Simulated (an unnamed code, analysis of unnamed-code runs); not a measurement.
**Reproducing a measured charge-transition level: Ni on the Ga site in GaP**

Subject: Ni on the Ga site in GaP. Wanted: its charge-transition level, in one set-up (PBEsol, 64-site cell, PBEsol lattice, 420 eV, k: the single point 1/4 1/4 1/4 then 2x2x2 shifted 0.5 0.5 0.5). The model is a cell of 64 host atoms with 1 Ga taken out and 1 Ni put in. The level is the Fermi energy at which two charge states have equal formation energy, after a correction for the images of the charge. A local or semilocal functional is the cheapest first rung.

**The experiment.** (0/-1) level above the valence-band top: 0.62 eV, by photoconductivity photoresponse (value called somewhat questionable) (quoted in “Electronic structure of transition-atom impurities in GaP”, 1985, V. A. Singh and Alex Zunger, quoting earlier work (1982)). (-1/-2) level above the valence-band top: 1.55 eV, by photocapacitance (quoted in “Electronic structure of transition-atom impurities in GaP”, 1985, V. A. Singh and Alex Zunger, quoting earlier work (1981)). The calculation is set beside it at the end.

Main program and level: unnamed code; plane-wave PAW DFT, PBEsol; relaxation of all atoms of a defect supercell.

This is a report of a sequence of runs, with most program output left out.

## Step 1: Starting point

The cell holds 64 atoms: 31 Ga, 32 P and 1 Ni. Its edges and angles: a = 10.877 Å, b = 10.877 Å, c = 10.877 Å, α = 90.0°, β = 90.0°, γ = 90.0°. It derives from GaP (space group F-43m). Nearest the centre at fractional (0.500, 0.500, 0.500): Ni57 at 0.00 Å, P16 at 2.35 Å, P38 at 2.35 Å, P23 at 2.35 Å, P61 at 2.35 Å, Ga58 at 3.85 Å, Ga60 at 3.85 Å, Ga59 at 3.85 Å.

The host's primitive cell comes from a first run (plane-wave PAW DFT, PBEsol; relaxation of the host's cell and atoms): vectors of 3.846, 3.846 and 3.846 Å. That is 20.11 Å³ an atom, 0.7 % under the diffraction cell's volume. The supercell is built on it.

## Step 2: Relaxation, charge 0

Every later number rests on the structure around the defect, so the atoms are relaxed at the host's lattice first.

Contents of relax0/input.yaml:

```yaml
relax:
  f_tol: 0.02
  max_steps: 80
  random_displacement: { amplitude: 0.05, seed: 705 }
crystal:
  lattice:
    - [10.87693881, 0.0, 0.0]
    - [0.0, 0.0, -10.87693881]
    - [0.0, 10.87693881, 0.0]
  atoms:
    - { symbol: Ga, position: [0.0, 0.0, 0.0] }
    - { symbol: Ga, position: [0.0, 0.25, 0.25] }
    - { symbol: Ga, position: [0.25, 0.0, 0.25] }
    - { symbol: Ga, position: [0.25, 0.25, 0.0] }
    - { symbol: P, position: [0.125, 0.125, 0.125] }
    - { symbol: P, position: [0.125, 0.375, 0.375] }
    - { symbol: P, position: [0.375, 0.125, 0.375] }
    - { symbol: P, position: [0.375, 0.375, 0.125] }
    - { symbol: Ga, position: [0.0, 0.0, 0.5] }
    - { symbol: Ga, position: [0.0, 0.25, 0.75] }
    - { symbol: Ga, position: [0.25, 0.0, 0.75] }
    - { symbol: Ga, position: [0.25, 0.25, 0.5] }
    - { symbol: P, position: [0.125, 0.125, 0.625] }
    - { symbol: P, position: [0.125, 0.375, 0.875] }
    - { symbol: P, position: [0.375, 0.125, 0.875] }
    - { symbol: P, position: [0.375, 0.375, 0.625] }
    - { symbol: Ga, position: [0.0, 0.5, 0.0] }
    - { symbol: Ga, position: [0.0, 0.75, 0.25] }
    - { symbol: Ga, position: [0.25, 0.5, 0.25] }
    - { symbol: Ga, position: [0.25, 0.75, 0.0] }
    - { symbol: P, position: [0.125, 0.625, 0.125] }
    - { symbol: P, position: [0.125, 0.875, 0.375] }
    - { symbol: P, position: [0.375, 0.625, 0.375] }
    - { symbol: P, position: [0.375, 0.875, 0.125] }
    - { symbol: Ga, position: [0.0, 0.5, 0.5] }
    - { symbol: Ga, position: [0.0, 0.75, 0.75] }
    - { symbol: Ga, position: [0.25, 0.5, 0.75] }
    - { symbol: Ga, position: [0.25, 0.75, 0.5] }
    - { symbol: P, position: [0.125, 0.625, 0.625] }
    - { symbol: P, position: [0.125, 0.875, 0.875] }
    - { symbol: P, position: [0.375, 0.625, 0.875] }
    - { symbol: P, position: [0.375, 0.875, 0.625] }
    - { symbol: Ga, position: [0.5, 0.0, 0.0] }
    - { symbol: Ga, position: [0.5, 0.25, 0.25] }
    - { symbol: Ga, position: [0.75, 0.0, 0.25] }
    - { symbol: Ga, position: [0.75, 0.25, 0.0] }
    - { symbol: P, position: [0.625, 0.125, 0.125] }
    - { symbol: P, position: [0.625, 0.375, 0.375] }
    - { symbol: P, position: [0.875, 0.125, 0.375] }
    - { symbol: P, position: [0.875, 0.375, 0.125] }
    - { symbol: Ga, position: [0.5, 0.0, 0.5] }
    - { symbol: Ga, position: [0.5, 0.25, 0.75] }
    - { symbol: Ga, position: [0.75, 0.0, 0.75] }
    - { symbol: Ga, position: [0.75, 0.25, 0.5] }
    - { symbol: P, position: [0.625, 0.125, 0.625] }
    - { symbol: P, position: [0.625, 0.375, 0.875] }
    - { symbol: P, position: [0.875, 0.125, 0.875] }
    - { symbol: P, position: [0.875, 0.375, 0.625] }
    - { symbol: Ga, position: [0.5, 0.5, 0.0] }
    - { symbol: Ga, position: [0.5, 0.75, 0.25] }
    - { symbol: Ga, position: [0.75, 0.5, 0.25] }
    - { symbol: Ga, position: [0.75, 0.75, 0.0] }
    - { symbol: P, position: [0.625, 0.625, 0.125] }
    - { symbol: P, position: [0.625, 0.875, 0.375] }
    - { symbol: P, position: [0.875, 0.625, 0.375] }
    - { symbol: P, position: [0.875, 0.875, 0.125] }
    - { symbol: Ni, position: [0.5, 0.5, 0.5], spin: 3.0 }
    - { symbol: Ga, position: [0.5, 0.75, 0.75] }
    - { symbol: Ga, position: [0.75, 0.5, 0.75] }
    - { symbol: Ga, position: [0.75, 0.75, 0.5] }
    - { symbol: P, position: [0.625, 0.625, 0.625] }
    - { symbol: P, position: [0.625, 0.875, 0.875] }
    - { symbol: P, position: [0.875, 0.625, 0.875] }
    - { symbol: P, position: [0.875, 0.875, 0.625] }
  host:
    repeats: [2, 2, 2]
    atoms:
      - { symbol: Ga, position: [0.0, 0.0, 0.0] }
      - { symbol: Ga, position: [0.0, 0.5, 0.5] }
      # ... 6 more atoms of the perfect host
basis:
  ecutwfc: 420
  xc_grid: 2
hamiltonian:
  xc: pbesol
kpoints:
  mp_grid: { grid: [1, 1, 1], shift: [0.25, 0.25, 0.25] }
magnetization:
  spin_polarized: true
  initial_magnetization: 3
  spin_locking: { lock_magnetization: hard }
scf:
  occupations: { method: fermi_dirac, width: 0.01 }
  max_iter: 120
output:
  forces: true
  charged_corrections:
    epsilon: 10.63
    static_epsilon: 12.63
    defect_position: [0.5, 0.5, 0.5]
checkpoint:
  write: "../relax0.run"
  compress: false
  write_wavefunctions: true
  write_every: 100000
```

The run is started by

```bash
dft run input.yaml --threads 32 --pin off --max-ram 84787MiB --backend cuda --events-out ev --progress --plain --runs-dir out --max-vram 78GiB
```

Run time: 11 s. Hardware: 1 × NVIDIA GB200 with 32 threads of Arm Neoverse V2, shared host; peak memory 2 GiB; 30 s of CPU time.

The steps of the relaxation:

| step | energy less that of the first step (eV) | largest force component (eV/Å) |
| --- | --- | --- |
| 1 | 0.0000 | 1.1466 |
| 2 | -1.0324 | 0.5188 |
| 3 | -1.1636 | 0.2025 |
| 4 | -1.1966 | 0.0381 |
| 5 | -1.1978 | 0.0084 |

The atoms that moved most (Å, from the sites as typed, ahead of the random displacement, the mean shift of all atoms taken out):

| atom | dx | dy | dz | length |
| --- | --- | --- | --- | --- |
| P61 | -0.103 | -0.103 | 0.103 | 0.178 |
| P38 | -0.054 | 0.073 | -0.073 | 0.116 |
| P23 | 0.073 | 0.073 | 0.054 | 0.116 |
| P16 | 0.073 | -0.054 | -0.073 | 0.116 |
| Ga58 | 0.008 | -0.037 | 0.038 | 0.054 |
| Ga60 | -0.038 | 0.008 | 0.037 | 0.053 |
| Ga59 | -0.037 | -0.037 | -0.008 | 0.053 |
| Ga19 | 0.029 | 0.029 | -0.021 | 0.046 |

Neighbours of Ni57 at the end:

| atom | distance (Å) |
| --- | --- |
| P61 | 2.219 |
| P38 | 2.226 |
| P16 | 2.226 |
| P23 | 2.227 |
| Ga12 | 3.771 |
| Ga19 | 3.771 |
| Ga34 | 3.771 |
| Ga44 | 3.819 |
| Ga42 | 3.819 |
| Ga27 | 3.820 |
| Ga50 | 3.820 |
| Ga28 | 3.820 |
| Ga51 | 3.820 |
| Ga58 | 3.827 |
| Ga60 | 3.827 |
| Ga59 | 3.827 |

Numbers from this step:

```
free energy                           : -145549.7840 eV
total moment                          : 3 μB
integral of the absolute spin density : 3.056 μB
spin contamination                    : 0.007394
```

The relaxation ends 19 meV an atom lower than the displaced start, with a largest force component of 0.0084 eV/Å.

## Step 3: Relaxation, charge −1

The input displaces the atoms at random before the relaxation, so that it can leave a symmetric saddle if there is one.

Contents of relax1/input.yaml:

```yaml
relax:
  f_tol: 0.02
  max_steps: 80
  random_displacement: { amplitude: 0.05, seed: 705 }
crystal:
  lattice:
    - [10.87693881, 0.0, 0.0]
    - [0.0, 0.0, -10.87693881]
    - [0.0, 10.87693881, 0.0]
  atoms:
    - { symbol: Ga, position: [0.0, 0.0, 0.0] }
    - { symbol: Ga, position: [0.0, 0.25, 0.25] }
[... 9 atom lines left out ...]
    - { symbol: Ga, position: [0.25, 0.25, 0.5] }
[... 3 atom lines left out ...]
    - { symbol: P, position: [0.375, 0.375, 0.625] }
[... 2 atom lines left out ...]
    - { symbol: Ga, position: [0.25, 0.5, 0.25] }
[... 3 atom lines left out ...]
    - { symbol: P, position: [0.375, 0.625, 0.375] }
[... 10 atom lines left out ...]
    - { symbol: Ga, position: [0.5, 0.25, 0.25] }
[... 3 atom lines left out ...]
    - { symbol: P, position: [0.625, 0.375, 0.375] }
[... 5 atom lines left out ...]
    - { symbol: Ga, position: [0.75, 0.25, 0.5] }
[... 12 atom lines left out ...]
    - { symbol: Ni, position: [0.5, 0.5, 0.5], spin: 2.0 }
    - { symbol: Ga, position: [0.5, 0.75, 0.75] }
    - { symbol: Ga, position: [0.75, 0.5, 0.75] }
    - { symbol: Ga, position: [0.75, 0.75, 0.5] }
    - { symbol: P, position: [0.625, 0.625, 0.625] }
[... 2 atom lines left out ...]
    - { symbol: P, position: [0.875, 0.875, 0.625] }
  host:
    repeats: [2, 2, 2]
    atoms:
      - { symbol: Ga, position: [0.0, 0.0, 0.0] }
      - { symbol: Ga, position: [0.0, 0.5, 0.5] }
      # ... 6 more atoms of the perfect host
total_charge: -1
basis:
  ecutwfc: 420
  xc_grid: 2
hamiltonian:
  xc: pbesol
kpoints:
  mp_grid: { grid: [1, 1, 1], shift: [0.25, 0.25, 0.25] }
magnetization:
  spin_polarized: true
  initial_magnetization: 2
  spin_locking: { lock_magnetization: hard }
scf:
  occupations: { method: fermi_dirac, width: 0.01 }
  max_iter: 120
output:
  forces: true
  charged_corrections:
    epsilon: 10.63
    static_epsilon: 12.63
    defect_position: [0.5, 0.5, 0.5]
checkpoint:
  write: "../relax1.run"
  compress: false
  write_wavefunctions: true
  write_every: 100000
```

It took 9.3 s on 1 × NVIDIA GB200 with 32 threads; peak memory 1.9 GiB; 30 s of CPU time.

Step by step:

| step | energy less that of the first step (eV) | largest force component (eV/Å) |
| --- | --- | --- |
| 1 | 0.0000 | 1.2094 |
| 2 | -1.1164 | 0.4716 |
| 3 | -1.2852 | 0.0510 |
| 4 | -1.2724 | 0.2170 |
| 5 | -1.2895 | 0.0127 |

Relaxation step 4 was tried and not accepted.

The atoms that moved most (Å, from the sites as typed, ahead of the random displacement, the mean shift of all atoms taken out):

| atom | dx | dy | dz | length |
| --- | --- | --- | --- | --- |
| P16 | 0.080 | -0.123 | -0.079 | 0.167 |
| P38 | -0.124 | 0.077 | -0.077 | 0.165 |
| P23 | 0.079 | 0.078 | 0.123 | 0.165 |
| P61 | -0.059 | -0.058 | 0.059 | 0.102 |
| Ga44 | -0.047 | -0.021 | -0.044 | 0.068 |
| Ga51 | -0.046 | 0.044 | 0.021 | 0.067 |
| Ga42 | -0.020 | -0.047 | -0.044 | 0.067 |
| Ga28 | 0.044 | -0.020 | 0.046 | 0.067 |

Neighbours of Ni57 at the end:

| atom | distance (Å) |
| --- | --- |
| P61 | 2.200 |
| P38 | 2.212 |
| P23 | 2.212 |
| P16 | 2.213 |
| Ga60 | 3.767 |
| Ga58 | 3.769 |
| Ga59 | 3.771 |
| Ga51 | 3.780 |
| Ga50 | 3.781 |
| Ga44 | 3.782 |
| Ga28 | 3.783 |
| Ga42 | 3.784 |
| Ga27 | 3.785 |

Read from the output:

```yaml
free_energy: -145542.6778 eV
total_moment: 2 μB
integral_of_the_absolute_spin_density: 2.120 μB
spin_contamination: 0.007012
```

The other runs of this kind differ in structure, charge or spin alone:

| run | outcome | energy less the first (eV) | moment (μB) | time |
| --- | --- | --- | --- | --- |
| relaxation, charge −1 | converged | 0.0000 | 2.00 | 9.3 s |
| relaxation, charge −2 | converged | 7.6881 | 1.00 | 13 s |

The relaxation ends 20 meV an atom lower than the displaced start, with a largest force component of 0.013 eV/Å.

## Step 4: Single point, charge 0

The relaxed structure is kept, and the final numbers are taken at the final level and k-points.

This step: plane-wave PAW DFT, PBEsol; single point of a defect supercell.

Contents of point0/input.yaml:

```yaml
crystal:
  lattice:
    - [10.87693881, 0.0, 0.0]
    - [0.0, 0.0, -10.87693881]
    - [0.0, 10.87693881, 0.0]
  atoms:
    - { symbol: Ga, position: [-0.000200389, 0.000310637, 0.000359205] }
    - { symbol: Ga, position: [0.000571461, 0.250892869, 0.250850157] }
[... 9 atom lines left out ...]
    - { symbol: Ga, position: [0.252253651, 0.252807032, 0.501982117] }
[... 3 atom lines left out ...]
    - { symbol: P, position: [0.381271074, 0.381834568, 0.620198949] }
[... 2 atom lines left out ...]
    - { symbol: Ga, position: [0.252278215, 0.502040538, 0.252774102] }
[... 3 atom lines left out ...]
    - { symbol: P, position: [0.381280994, 0.620191858, 0.381839065] }
[... 10 atom lines left out ...]
    - { symbol: Ga, position: [0.501495666, 0.252740896, 0.25279223] }
[... 3 atom lines left out ...]
    - { symbol: P, position: [0.619622037, 0.381845574, 0.381817994] }
[... 5 atom lines left out ...]
    - { symbol: Ga, position: [0.748083044, 0.252107313, 0.499990764] }
[... 12 atom lines left out ...]
    - { symbol: Ni, position: [0.497366762, 0.497896052, 0.497938174], spin: 3.0 }
    - { symbol: Ga, position: [0.500300255, 0.746656486, 0.746714516] }
    - { symbol: Ga, position: [0.746177182, 0.500883828, 0.746700252] }
    - { symbol: Ga, position: [0.746132439, 0.746714369, 0.500828562] }
    - { symbol: P, position: [0.615164119, 0.615699748, 0.615698191] }
[... 2 atom lines left out ...]
    - { symbol: P, position: [0.87289471, 0.873440273, 0.624416734] }
  host:
    repeats: [2, 2, 2]
    atoms:
      - { symbol: Ga, position: [0.0, 0.0, 0.0] }
      - { symbol: Ga, position: [0.0, 0.5, 0.5] }
      # ... 6 more atoms of the perfect host
basis:
  ecutwfc: 420
  xc_grid: 2
hamiltonian:
  xc: pbesol
kpoints:
  mp_grid: { grid: [2, 2, 2], shift: [0.5, 0.5, 0.5] }
magnetization:
  spin_polarized: true
  initial_magnetization: 3
  spin_locking: { lock_magnetization: hard }
scf:
  occupations: { method: fermi_dirac, width: 0.01 }
  max_iter: 120
output:
  forces: true
  charged_corrections:
    epsilon: 10.63
    static_epsilon: 12.63
    defect_position: [0.5, 0.5, 0.5]
  eigenvalues: true
checkpoint:
  read: "../relax0.run"
  write: "../point0.run"
  compress: false
  write_wavefunctions: true
  write_every: 100000
```

Run time: 4.8 s. Hardware: 1 × NVIDIA GB200 with 32 threads; peak memory 2.2 GiB; 24 s of CPU time.

Numbers from this step:

```
free energy                           : -145549.7662 eV
total moment                          : 3 μB
integral of the absolute spin density : 3.020 μB
spin contamination                    : 0.007018
```

## Step 5: Single point, charge −1

This step: plane-wave PAW DFT, PBEsol; single point of a defect supercell.

Contents of point1/input.yaml:

```yaml
crystal:
  lattice:
    - [10.87693881, 0.0, 0.0]
    - [0.0, 0.0, -10.87693881]
    - [0.0, 10.87693881, 0.0]
  atoms:
    - { symbol: Ga, position: [-0.0004046, 0.000111639, 0.000185911] }
    - { symbol: Ga, position: [-0.00050742, 0.250588911, 0.250518432] }
[... 13 atom lines left out ...]
    - { symbol: P, position: [0.381905764, 0.382406321, 0.613817714] }
[... 6 atom lines left out ...]
    - { symbol: P, position: [0.381805884, 0.613834269, 0.382288177] }
[... 3 atom lines left out ...]
    - { symbol: Ga, position: [0.253616082, 0.498258693, 0.745893998] }
    - { symbol: Ga, position: [0.25360469, 0.745851051, 0.498263125] }
[... 5 atom lines left out ...]
    - { symbol: Ga, position: [0.501857203, 0.252408936, 0.252489099] }
[... 3 atom lines left out ...]
    - { symbol: P, position: [0.613153491, 0.382192701, 0.382244346] }
[... 3 atom lines left out ...]
    - { symbol: Ga, position: [0.497716117, 0.254128415, 0.745849446] }
[... 1 atom line left out ...]
    - { symbol: Ga, position: [0.745273088, 0.254164869, 0.498208492] }
[... 5 atom lines left out ...]
    - { symbol: Ga, position: [0.497715289, 0.745788801, 0.254038394] }
    - { symbol: Ga, position: [0.745357205, 0.49818863, 0.254211511] }
[... 5 atom lines left out ...]
    - { symbol: Ni, position: [0.502487083, 0.502977414, 0.502765811], spin: 2.0 }
[... 3 atom lines left out ...]
    - { symbol: P, position: [0.619130139, 0.619681798, 0.619783217] }
[... 2 atom lines left out ...]
    - { symbol: P, position: [0.874489452, 0.875139577, 0.624983112] }
  host:
    repeats: [2, 2, 2]
    atoms:
      - { symbol: Ga, position: [0.0, 0.0, 0.0] }
      - { symbol: Ga, position: [0.0, 0.5, 0.5] }
      # ... 6 more atoms of the perfect host
total_charge: -1
basis:
  ecutwfc: 420
  xc_grid: 2
hamiltonian:
  xc: pbesol
kpoints:
  mp_grid: { grid: [2, 2, 2], shift: [0.5, 0.5, 0.5] }
magnetization:
  spin_polarized: true
  initial_magnetization: 2
  spin_locking: { lock_magnetization: hard }
scf:
  occupations: { method: fermi_dirac, width: 0.01 }
  max_iter: 120
output:
  forces: true
  charged_corrections:
    epsilon: 10.63
    static_epsilon: 12.63
    defect_position: [0.5, 0.5, 0.5]
  eigenvalues: true
checkpoint:
  read: "../relax1.run"
  write: "../point1.run"
  compress: false
  write_wavefunctions: true
  write_every: 100000
```

The job ended after 4.7 s (1 × NVIDIA GB200 with 32 threads; peak memory 2.2 GiB; 24 s of CPU time).

Read from the output:

- free energy: -145542.6158 eV
- total moment: 2 μB
- integral of the absolute spin density: 2.035 μB
- spin contamination: 0.008711

The series, run alike:

| run | outcome | energy less the first (eV) | moment (μB) | time |
| --- | --- | --- | --- | --- |
| single point, charge −1 | converged | 0.0000 | 2.00 | 4.7 s |
| single point, charge −2 | converged | 7.6490 | 1.00 | 5.1 s |

## Step 6: Charge-transition levels

A charged cell feels its images and has its own zero of potential; this step corrects both and places the level between the host's band edges.

This step: place-levels on PBEsol runs: charge-transition levels with image-charge correction and potential alignment at the atomic sites.

Contents of levels.yaml:

```yaml
host:
  run: host.point.run
  levels_from: { run: edges.run }
states: [point0.run, point1.run, point2.run]
geometry_from:
  point0.run: relax0.run
  point1.run: relax1.run
  point2.run: relax2.run
  host.point.run: host.relax.run
```

The run is started by

```bash
dft place-levels levels.yaml -- --threads 32 --pin off --max-ram 84787MiB
```

Run time: 0.21 s. Hardware: 32 threads.

Read from the output:

| Quantity | Value |
| --- | --- |
| gap | 1.451 eV |

## Step 7: Summary of results

| Property | Result |
| --- | --- |
| static dielectric constant used | 12.6 |
| band gap of the host | 1.45 eV |
| (0/-1) level above the valence-band top | 0.24 eV |
| (-1/-2) level above the valence-band top | 0.97 eV |
| time of the whole chain | 61 s on 32 threads and a graphics card |

**Reading.** (0/-1) level above the valence-band top: computed 0.24 eV, measured 0.62 eV; 0.38 eV below the measurement. (-1/-2) level above the valence-band top: computed 0.97 eV, measured 1.55 eV; 0.58 eV below the measurement. The level is counted in a gap of 1.45 eV, and the correction is screened by a dielectric constant of 12.6 from a linear-response run on the host (PBEsol). Levels hang on the band edges, which semilocal functionals place too close together. The total moment is locked at the high-spin value, which doesn't force the spin onto the d shell; spin-orbit coupling, which lowers the gap of these hosts' heavier members, is left out. Limits: the total moment of each charge state is locked at an assumed value.

[Logs are printed without paths, hosts, clocks, repeated set-up lines and the standing remarks that a program may print on its own settings, such as how far it seeks lower states.]

[Hosts, paths, dates, database ids (printed as entryN), source tags and the programs' standing remarks are cut or masked in the printed files.]

[For some hosts the program warned that the k-mesh of the response run may be too coarse for force constants and the static dielectric constant; such warnings are not shown here.]
